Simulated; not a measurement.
# V4GaS8 (F-43m): phonons up a ladder of methods

Which level is worth its cost for the vibrations of V4GaS8 (F-43m)?

Calculated with an electronic-structure code; DFT PBEsol, scalar-relativistic, plane waves, PAW; PAW set soft_1, in the first sound run; inputs show where later runs differ.

## Step 1: The starting structure

It takes space group F-43m (No. 216, cubic). The conventional cell has a = 9.661 Å, b = 9.661 Å, c = 9.661 Å, α = 90.00°, β = 90.00°, γ = 90.00°. Nearest to V lie 6 S at 2.30 to 2.53 Å. Nearest to Ga lie 4 S at 2.27 Å. Nearest to S lie 3 V at 2.30 Å. S has 1 Ga at 2.27 Å and 3 V at 2.53 Å nearest. Farther neighbours and most contacts between anions are not listed.

## Step 2: Relaxation

The cell and atoms are relaxed, since residual forces and stress would shift the frequencies.

input.yaml

```yaml
crystal:
  lattice:
    - [0.0, 4.8305, 4.8305]
    - [4.8305, 0.0, 4.8305]
    - [4.8305, 4.8305, 0.0]
  atoms:
    - { symbol: V, position: [0.606, 0.606, 0.606], spin: 1.11 }
    - { symbol: V, position: [0.182, 0.606, 0.606], spin: 1.11 }
    - { symbol: V, position: [0.606, 0.606, 0.182], spin: 1.11 }
    - { symbol: V, position: [0.606, 0.182, 0.606], spin: 1.11 }
    - { symbol: Ga, position: [0.0, 0.0, 0.0] }
    - { symbol: S, position: [0.3707, 0.3707, 0.3707] }
    - { symbol: S, position: [0.8879, 0.3707, 0.3707] }
    - { symbol: S, position: [0.3707, 0.3707, 0.8879] }
    - { symbol: S, position: [0.3707, 0.8879, 0.3707] }
    - { symbol: S, position: [0.8642, 0.8642, 0.8642] }
    - { symbol: S, position: [0.4074, 0.8642, 0.8642] }
    - { symbol: S, position: [0.8642, 0.8642, 0.4074] }
    - { symbol: S, position: [0.8642, 0.4074, 0.8642] }
kpoints:
  mp_grid: { grid: [6, 6, 6] }
hamiltonian:
  xc: pbesol
  pseudopotentials: { kind: paw, paw: { folder: soft_1 }, xc_functional: pbe }
scf:
  occupations: { method: gaussian, width: 0.1 }
output:
  forces: true
  stress: true
  eigenvalues: true
  populations: true
magnetization:
  spin_polarized: true
relax:
  adjacent_minimum: "off"
  f_tol: 0.005
  max_steps: 80
  cell: { stress_tol: 0.05 }
```

Run with:

```bash
dft run input.yaml --threads 16 --pin off --max-ram 61440MiB --backend cuda --events-out ev --progress --plain --runs-dir out --max-vram 78GiB
```

Numbers of over 12 decimals in the logs are rounded to 6 here.

Log:

```text
Engine: dft, aarch64-unknown-linux-gnu
Pseudopotentials: kind: paw
Pseudopotential: V, paw, valence charge 13, recommended cutoff 420 eV (normal), soft_1/V.paw
Pseudopotential: Ga, paw, valence charge 13, recommended cutoff 420 eV (normal), soft_1/Ga.paw
Pseudopotential: S, paw, valence charge 6, recommended cutoff 420 eV (normal), soft_1/S.paw
Functional definition: PBEsol
  exchange = pbesol_x
  correlation = pbesol_c
[...]
Crystal: 13 atoms, lattice volume = 225.427 Å³
Basis set: ecut = 420 eV, 4477 PW (Γ), exchange–correlation on 96×96×96 points (8 copies of the dense FFT grid, shifted against one another)
Bands: 72, of which v1, the nominal top of the filled ones, is band 57 counted from 1 (56 counted from 0)
Symmetry: 24 space group operations
Space group: F-43m (ITA 216), of the structure as read, at distance tolerance 6.1e-5 Å
Magnetic group: BNS 216.74 (UNI 1576), of the structure as read, at distance tolerance 6.1e-5 Å
k-points: 16 of 216 (time reversal used)
Non-local potential: V, projectors of the file, l = 0: 3, l = 1: 2, l = 2: 3, l = 3: 1
Non-local potential: Ga, projectors of the file, l = 0: 2, l = 1: 2, l = 2: 3, l = 3: 1
Non-local potential: S, projectors of the file, l = 0: 2, l = 1: 2, l = 2: 1
PAW form: soft (Blöchl's): semilocal exchange-correlation on the pseudo side does not see the compensation charge
PAW frozen core: V, regenerated for the run's functional, and the local potential with it (the file was generated under x = pbe(κ = 0.804, μ = 0.219515), c = pbe(β = 0.066725))
PAW frozen core: Ga, regenerated for the run's functional, and the local potential with it (the file was generated under x = pbe(κ = 0.804, μ = 0.219515), c = pbe(β = 0.066725))
PAW frozen core: S, regenerated for the run's functional, and the local potential with it (the file was generated under x = pbe(κ = 0.804, μ = 0.219515), c = pbe(β = 0.066725))
PAW one-centre angular grid: V, 590 points (default); XC on 64 Gauss nodes
PAW one-centre angular grid: Ga, 590 points (default); XC on 64 Gauss nodes
PAW one-centre angular grid: S, 110 points (default); XC on 64 Gauss nodes
Initial density: superposition of atomic densities (chi_scale 0.1, normalization cell, long waves kept (reshape's long-wave potential 0.02 eV rms))
Starting moments: Σ|m| = 4.44 μB on 4 of 13 sites
Initial wavefunctions: pseudopotential atomic-orbital guess
[...]
Functional: x = pbesol(κ = 0.804, μ = 0.123457), c = pbesol(β = 0.046)
SCF iter   1: F=—  HF=-22379.163704 eV  |F-HF|=—  |Δ(HF+E_count)|=         —  Δρ=2.76e-2 (↑2.76e-2 ↓2.32e-2)  dr2=1.05e1  dr2_m=1.51e-1  M=3.507 μB ∫|m|=4.143 μB  β_m=0.30  ethr=3.10e-3  ⟨swp⟩=7.3  Hψ=10030  notcnv=0
Mixer restart at iter 1: flushing history
preconditioner: auto → Kerker (q_TF=auto, 2.432 Å⁻¹)  [metal: Δε(μ)=0.021 eV  Ē_g=8.578 eV  σ=0.100 eV  W_gap=0.12  n_scr=58 (ndim 8)  ℏωp=22.3 eV  f_vac=0.000  D(μ)=13.79/eV (n_scr^D=136)]
spin=Collinear: Kerker preconditioning applied to the charge; magnetization (m = ρ↑ − ρ↓) channel mixes plain (no charge-response kernel on spin).
SCF iter   2: F=—  HF=-22377.164227 eV  |F-HF|=—  |Δ(HF+E_count)|=    2.00e0  Δρ=1.79e-2 (↑1.79e-2 ↓1.78e-2)  dr2=7.76e0  dr2_m=6.24e-2  M=3.590 μB ∫|m|=4.246 μB  β_m=0.57  ethr=3.10e-3  ⟨swp⟩=2.8  Hψ=3908  notcnv=0  defer=257
[...]
SCF iter   5: F=—  HF=-22376.325476 eV  |F-HF|=—  |Δ(HF+E_count)|=         —  Δρ=7.48e-3 (↑4.60e-3 ↓7.48e-3)  dr2=8.88e-2  dr2_m=6.01e-2  M=4.587 μB ∫|m|=5.254 μB  β_m=0.84  ethr=1.66e-4  ⟨swp⟩=2.0  Hψ=3820  notcnv=0  defer=276
Mixer restart at iter 5: flushing history
SCF iter   6: F=—  HF=-22376.360036 eV  |F-HF|=—  |Δ(HF+E_count)|=   3.46e-2  Δρ=4.37e-3 (↑4.37e-3 ↓3.45e-3)  dr2=2.22e-2  dr2_m=2.41e-2  M=4.807 μB ∫|m|=5.548 μB  β_m=0.83  ethr=7.86e-5  ⟨swp⟩=2.2  Hψ=4205  notcnv=0  defer=276
[...]
SCF iter  14: F=-22376.330800 eV  HF=-22376.330800 eV  |F-HF|=1.64e-8  |Δ(HF+E_count)|=   2.16e-9  Δρ=1.15e-6 (↑1.15e-6 ↓7.40e-7)  dr2=2.01e-8  dr2_m=1.72e-10  M=4.897 μB ∫|m|=5.718 μB  ethr=7.38e-11  ⟨swp⟩=11.0  Hψ=12262  notcnv=0
SCF 1 converged in 14 iterations: F = -22376.330800 eV  dr2 = 2.01e-8
[...]
relax step   1: F+E_penalty+E_count = -22376.33079958 eV  Δ(F+E_penalty+E_count) = +0.000e0 eV  max|allowed force component| = 2.104e-1 eV/Å  Δτ_max = 0.0000 Å  P = -2.798 GPa  Ω = 225.427 Å³  (14 SCF iters, dr2 threshold 1.00e-7 eV, accepted)
[...]
relax step   2: F+E_penalty+E_count = -22376.40783801 eV  Δ(F+E_penalty+E_count) = -7.704e-2 eV  max|allowed force component| = 1.313e-1 eV/Å  Δτ_max = 0.0379 Å  P = -0.295 GPa  Ω = 216.772 Å³  energy of the carried Pulay correction = +3.998e-3 eV  (11 SCF iters, dr2 threshold 1.30e-6 eV, accepted)
[...]
relax step   3: F+E_penalty+E_count = -22376.41617883 eV  Δ(F+E_penalty+E_count) = -8.341e-3 eV  max|allowed force component| = 1.477e-2 eV/Å  Δτ_max = 0.0164 Å  P = -0.199 GPa  Ω = 217.715 Å³  energy of the carried Pulay correction = +3.554e-3 eV  (8 SCF iters, dr2 threshold 1.08e-6 eV, accepted)
[...]
relax step   4: F+E_penalty+E_count = -22376.52533528 eV  Δ(F+E_penalty+E_count) = -1.092e-1 eV  max|allowed force component| = 3.939e-1 eV/Å  Δτ_max = 0.0011 Å  P = -1.826 GPa  Ω = 217.335 Å³  energy of the carried Pulay correction = +3.733e-3 eV  (32 SCF iters, dr2 threshold 9.90e-8 eV, accepted)
[...]
relax step   5: F+E_penalty+E_count = -22376.58104992 eV  Δ(F+E_penalty+E_count) = -5.571e-2 eV  max|allowed force component| = 4.239e-2 eV/Å  Δτ_max = 0.0256 Å  P = +0.274 GPa  Ω = 214.119 Å³  energy of the carried Pulay correction = +5.255e-3 eV  (12 SCF iters, dr2 threshold 1.30e-6 eV, accepted)
[...]
relax step   6: F+E_penalty+E_count = -22376.58225759 eV  Δ(F+E_penalty+E_count) = -1.208e-3 eV  max|allowed force component| = 5.954e-3 eV/Å  Δτ_max = 0.0031 Å  P = +0.013 GPa  Ω = 214.882 Å³  energy of the carried Pulay correction = +4.892e-3 eV  (11 SCF iters, dr2 threshold 1.88e-7 eV, accepted)
[...]
relax step   7: F+E_penalty+E_count = -22376.58225126 eV  Δ(F+E_penalty+E_count) = +6.323e-6 eV  max|allowed force component| = 4.012e-4 eV/Å  Δτ_max = 0.0006 Å  P = -0.000 GPa  Ω = 214.928 Å³  energy of the carried Pulay correction = +4.870e-3 eV  (10 SCF iters, dr2 threshold 2.22e-9 eV, accepted)
[...]
relax step   8: F+E_penalty+E_count = -22376.57759474 eV  Δ(F+E_penalty+E_count) = +4.657e-3 eV  max|allowed force component| = 7.529e-4 eV/Å  Δτ_max = 0.0000 Å  P = -0.007 GPa  Ω = 214.928 Å³  stress off target by 6.71e-3 GPa  SCF on the basis re-selected at this cell (its energy is not comparable with the rows above)  (11 SCF iters)
[...]
k-point 1 ↑: bands = [... 53 lower, 8.9088, 9.1754, 9.1754, 10.0348, 10.0348, 10.0709, 11.3598, 11.3598, ... 1 higher]
  k-point 2 ↑: bands = [... 53 lower, 8.7811, 9.3448, 9.3448, 10.0501, 10.0501, 10.1023, 11.3061, 11.3149, ... 1 higher]
  k-point 15 ↓: bands = [... 53 lower, 9.1715, 9.4755, 9.5491, 9.8091, 10.1408, 10.1691, 11.1912, 11.2786, ... 1 higher]
--- Relaxed structure (7 steps of the walk, 7 accepted, 1 SCFs on fresh bases) ---
  F+E_penalty+E_count = -22376.57759474 eV   max|allowed force component| = 7.529e-4 eV/Å   (the final SCF, on the basis selected at the relaxed cell)
  cell:  # Å, volume = 214.9281 Å³
    - [0, 4.754313, 4.754313]
    - [4.754313, 0, 4.754313]
    - [4.754313, 4.754313, 0]
  atoms:
    - { symbol: V, position: [0.603892, 0.603892, 0.603892] }
    - { symbol: V, position: [0.188323, 0.603892, 0.603892] }
    - { symbol: V, position: [0.603892, 0.603892, 0.188323] }
    - { symbol: V, position: [0.603892, 0.188323, 0.603892] }
    - { symbol: Ga, position: [-1.0445523466335512e-19, 0, 0] }
    - { symbol: S, position: [0.369481, 0.369481, 0.369481] }
    - { symbol: S, position: [0.891557, 0.369481, 0.369481] }
    - { symbol: S, position: [0.369481, 0.369481, 0.891557] }
    - { symbol: S, position: [0.369481, 0.891557, 0.369481] }
    - { symbol: S, position: [0.862406, 0.862406, 0.862406] }
    - { symbol: S, position: [0.412783, 0.862406, 0.862406] }
    - { symbol: S, position: [0.862406, 0.862406, 0.412783] }
    - { symbol: S, position: [0.862406, 0.412783, 0.862406] }
--- Löwdin populations: 13 sites ---
  site symbol       q [e]    m [muB]
     0      V     12.3819    -0.0000
     1      V     12.3819    -0.0000
     2      V     12.3819    -0.0000
     3      V     12.3819    -0.0000
     4     Ga     12.8130    -0.0000
     5      S      6.1841     0.0000
     6      S      6.1841     0.0000
     7      S      6.1841     0.0000
     8      S      6.1841     0.0000
     9      S      6.2532     0.0000
    10      S      6.2532     0.0000
    11      S      6.2532     0.0000
    12      S      6.2532     0.0000
  spilling = 0.008054 (of n_electrons = 113.000000)
```

Elapsed: 11 s, on 1 × NVIDIA GB200 with 16 threads of Arm Neoverse V2, shared host; peak memory 1.1 GiB; 86 s of CPU time.

Relaxation path:

| step | energy less that of the first step (eV) | largest force component (eV/Å) | pressure (GPa) | volume (Å³) |
| --- | --- | --- | --- | --- |
| 1 | 0.0000 | 0.2104 | -2.80 | 225.43 |
| 2 | -0.0770 | 0.1313 | -0.30 | 216.77 |
| 3 | -0.0854 | 0.0148 | -0.20 | 217.72 |
| 4 | -0.1945 | 0.3939 | -1.83 | 217.33 |
| 5 | -0.2503 | 0.0424 | 0.27 | 214.12 |
| 6 | -0.2515 | 0.0060 | 0.01 | 214.88 |
| 7 | -0.2515 | 0.0004 | 0.00 | 214.93 |
| 8 | -0.2468 | 0.0008 | -0.01 | 214.93 |

The log counts 1 steps on a newly chosen plane-wave basis, not all of them marked here; energy and pressure can jump at such steps.

Forces are held to the 24 operations that the run works with; a distortion that breaks them can't arise in this run.

| conventional cell, symmetrised | before | after | change |
| --- | --- | --- | --- |
| a (Å) | 9.661 | 9.509 | -1.6 % |
| b (Å) | 9.661 | 9.509 | -1.6 % |
| c (Å) | 9.661 | 9.509 | -1.6 % |
| volume (Å³/atom) | 17.34 | 16.53 | -4.7 % |

The atoms that moved most (Å, as changes of fractional coordinates times the final cell):

| atom | dx | dy | dz | length |
| --- | --- | --- | --- | --- |
| V1 | -0.020 | -0.020 | -0.020 | 0.035 |
| V2 | -0.020 | 0.020 | 0.020 | 0.035 |
| V3 | 0.020 | 0.020 | -0.020 | 0.035 |
| V4 | 0.020 | -0.020 | 0.020 | 0.035 |
| S11 | -0.017 | 0.017 | 0.017 | 0.030 |
| S13 | 0.017 | -0.017 | 0.017 | 0.030 |
| S12 | 0.017 | 0.017 | -0.017 | 0.030 |
| S10 | -0.017 | -0.017 | -0.017 | 0.030 |

This step gave:

| Property | Result |
| --- | --- |
| pressure | -0.006711 GPa |
| volume per atom | 16.53 Å³ |
| gap on the k-mesh | 0 eV |

In this step the volume went from 17.34 to 16.53 Å³/atom.

## Step 3: Relaxing to small forces for the phonons

Phonons need a cell at rest on their own settings, so the relaxation is repeated with tight tolerances on forces and stress, using the mesh and the filling of the phonon run that follows.

input.yaml

```yaml
crystal:
  lattice:
    - [0.0, 4.7543127622, 4.7543127622]
    - [4.7543127622, 0.0, 4.7543127622]
    - [4.7543127622, 4.7543127622, 0.0]
  atoms:
    - { symbol: V, position: [0.603892255, 0.603892255, 0.603892255] }
    - { symbol: V, position: [0.188323235, 0.603892255, 0.603892255] }
    - { symbol: V, position: [0.603892255, 0.603892255, 0.188323235] }
    - { symbol: V, position: [0.603892255, 0.188323235, 0.603892255] }
    - { symbol: Ga, position: [0.0, 0.0, 0.0] }
    - { symbol: S, position: [0.3694809344, 0.3694809344, 0.3694809344] }
    - { symbol: S, position: [0.8915571968, 0.3694809344, 0.3694809344] }
    - { symbol: S, position: [0.3694809344, 0.3694809344, 0.8915571968] }
    - { symbol: S, position: [0.3694809344, 0.8915571968, 0.3694809344] }
    - { symbol: S, position: [0.8624057765, 0.8624057765, 0.8624057765] }
    - { symbol: S, position: [0.4127826705, 0.8624057765, 0.8624057765] }
    - { symbol: S, position: [0.8624057765, 0.8624057765, 0.4127826705] }
    - { symbol: S, position: [0.8624057765, 0.4127826705, 0.8624057765] }
kpoints:
  mp_grid: { grid: [6, 6, 6] }
hamiltonian:
  xc: pbesol
  pseudopotentials: { kind: paw, paw: { folder: soft_1 }, xc_functional: pbe }
scf:
  occupations: { method: methfessel_paxton, width: 0.2 }
output:
  forces: true
  stress: true
  eigenvalues: true
relax:
  adjacent_minimum: "off"
  f_tol: 0.001
  max_steps: 60
  cell: { stress_tol: 0.01 }
```

Log:

```text
[...]
Crystal: 13 atoms, lattice volume = 214.928 Å³
Basis set: ecut = 420 eV, 4279 PW (Γ), exchange–correlation on 90×90×90 points (8 copies of the dense FFT grid, shifted against one another)
Bands: 70, of which v1, the nominal top of the filled ones, is band 57 counted from 1 (56 counted from 0)
Symmetry: 24 space group operations
[...]
k-points: 16 of 216 (time reversal used)
[...]
- { symbol: V, position: [0.603907, 0.188278, 0.603907] }
    - { symbol: Ga, position: [0, 0, 0] }
    - { symbol: S, position: [0.369484, 0.369484, 0.369484] }
    - { symbol: S, position: [0.891547, 0.369484, 0.369484] }
    - { symbol: S, position: [0.369484, 0.369484, 0.891547] }
    - { symbol: S, position: [0.369484, 0.891547, 0.369484] }
    - { symbol: S, position: [0.862428, 0.862428, 0.862428] }
    - { symbol: S, position: [0.412716, 0.862428, 0.862428] }
    - { symbol: S, position: [0.862428, 0.862428, 0.412716] }
    - { symbol: S, position: [0.862428, 0.412716, 0.862428] }
[key lines of the parts left out:]
SCF converged after 7 iterations
P = ⅓ Tr σ = 0.0016 GPa (0.016 kbar)
```

The job ended after 2.6 s (1 × NVIDIA GB200 with 16 threads; peak memory 1.1 GiB).

Little changed from the start: no atom moved by 0.005 Å and no cell edge by 0.1 %.

Numbers from this step:

```
pressure : 0.001641 GPa
```

The largest force component left is 0.18 meV/Å and the pressure is 0.002 GPa, within the tolerances set. The cell now holds 16.53 Å³/atom.

(Part 1 of 2 ends here.)

[Logs are printed without paths, hosts, clocks, repeated set-up lines and the standing remarks that a program may print on its own settings, such as how far it seeks lower states.]

[Hosts, paths, dates, database ids (printed as entryN), source tags and the programs' standing remarks are cut or masked in the printed files.]
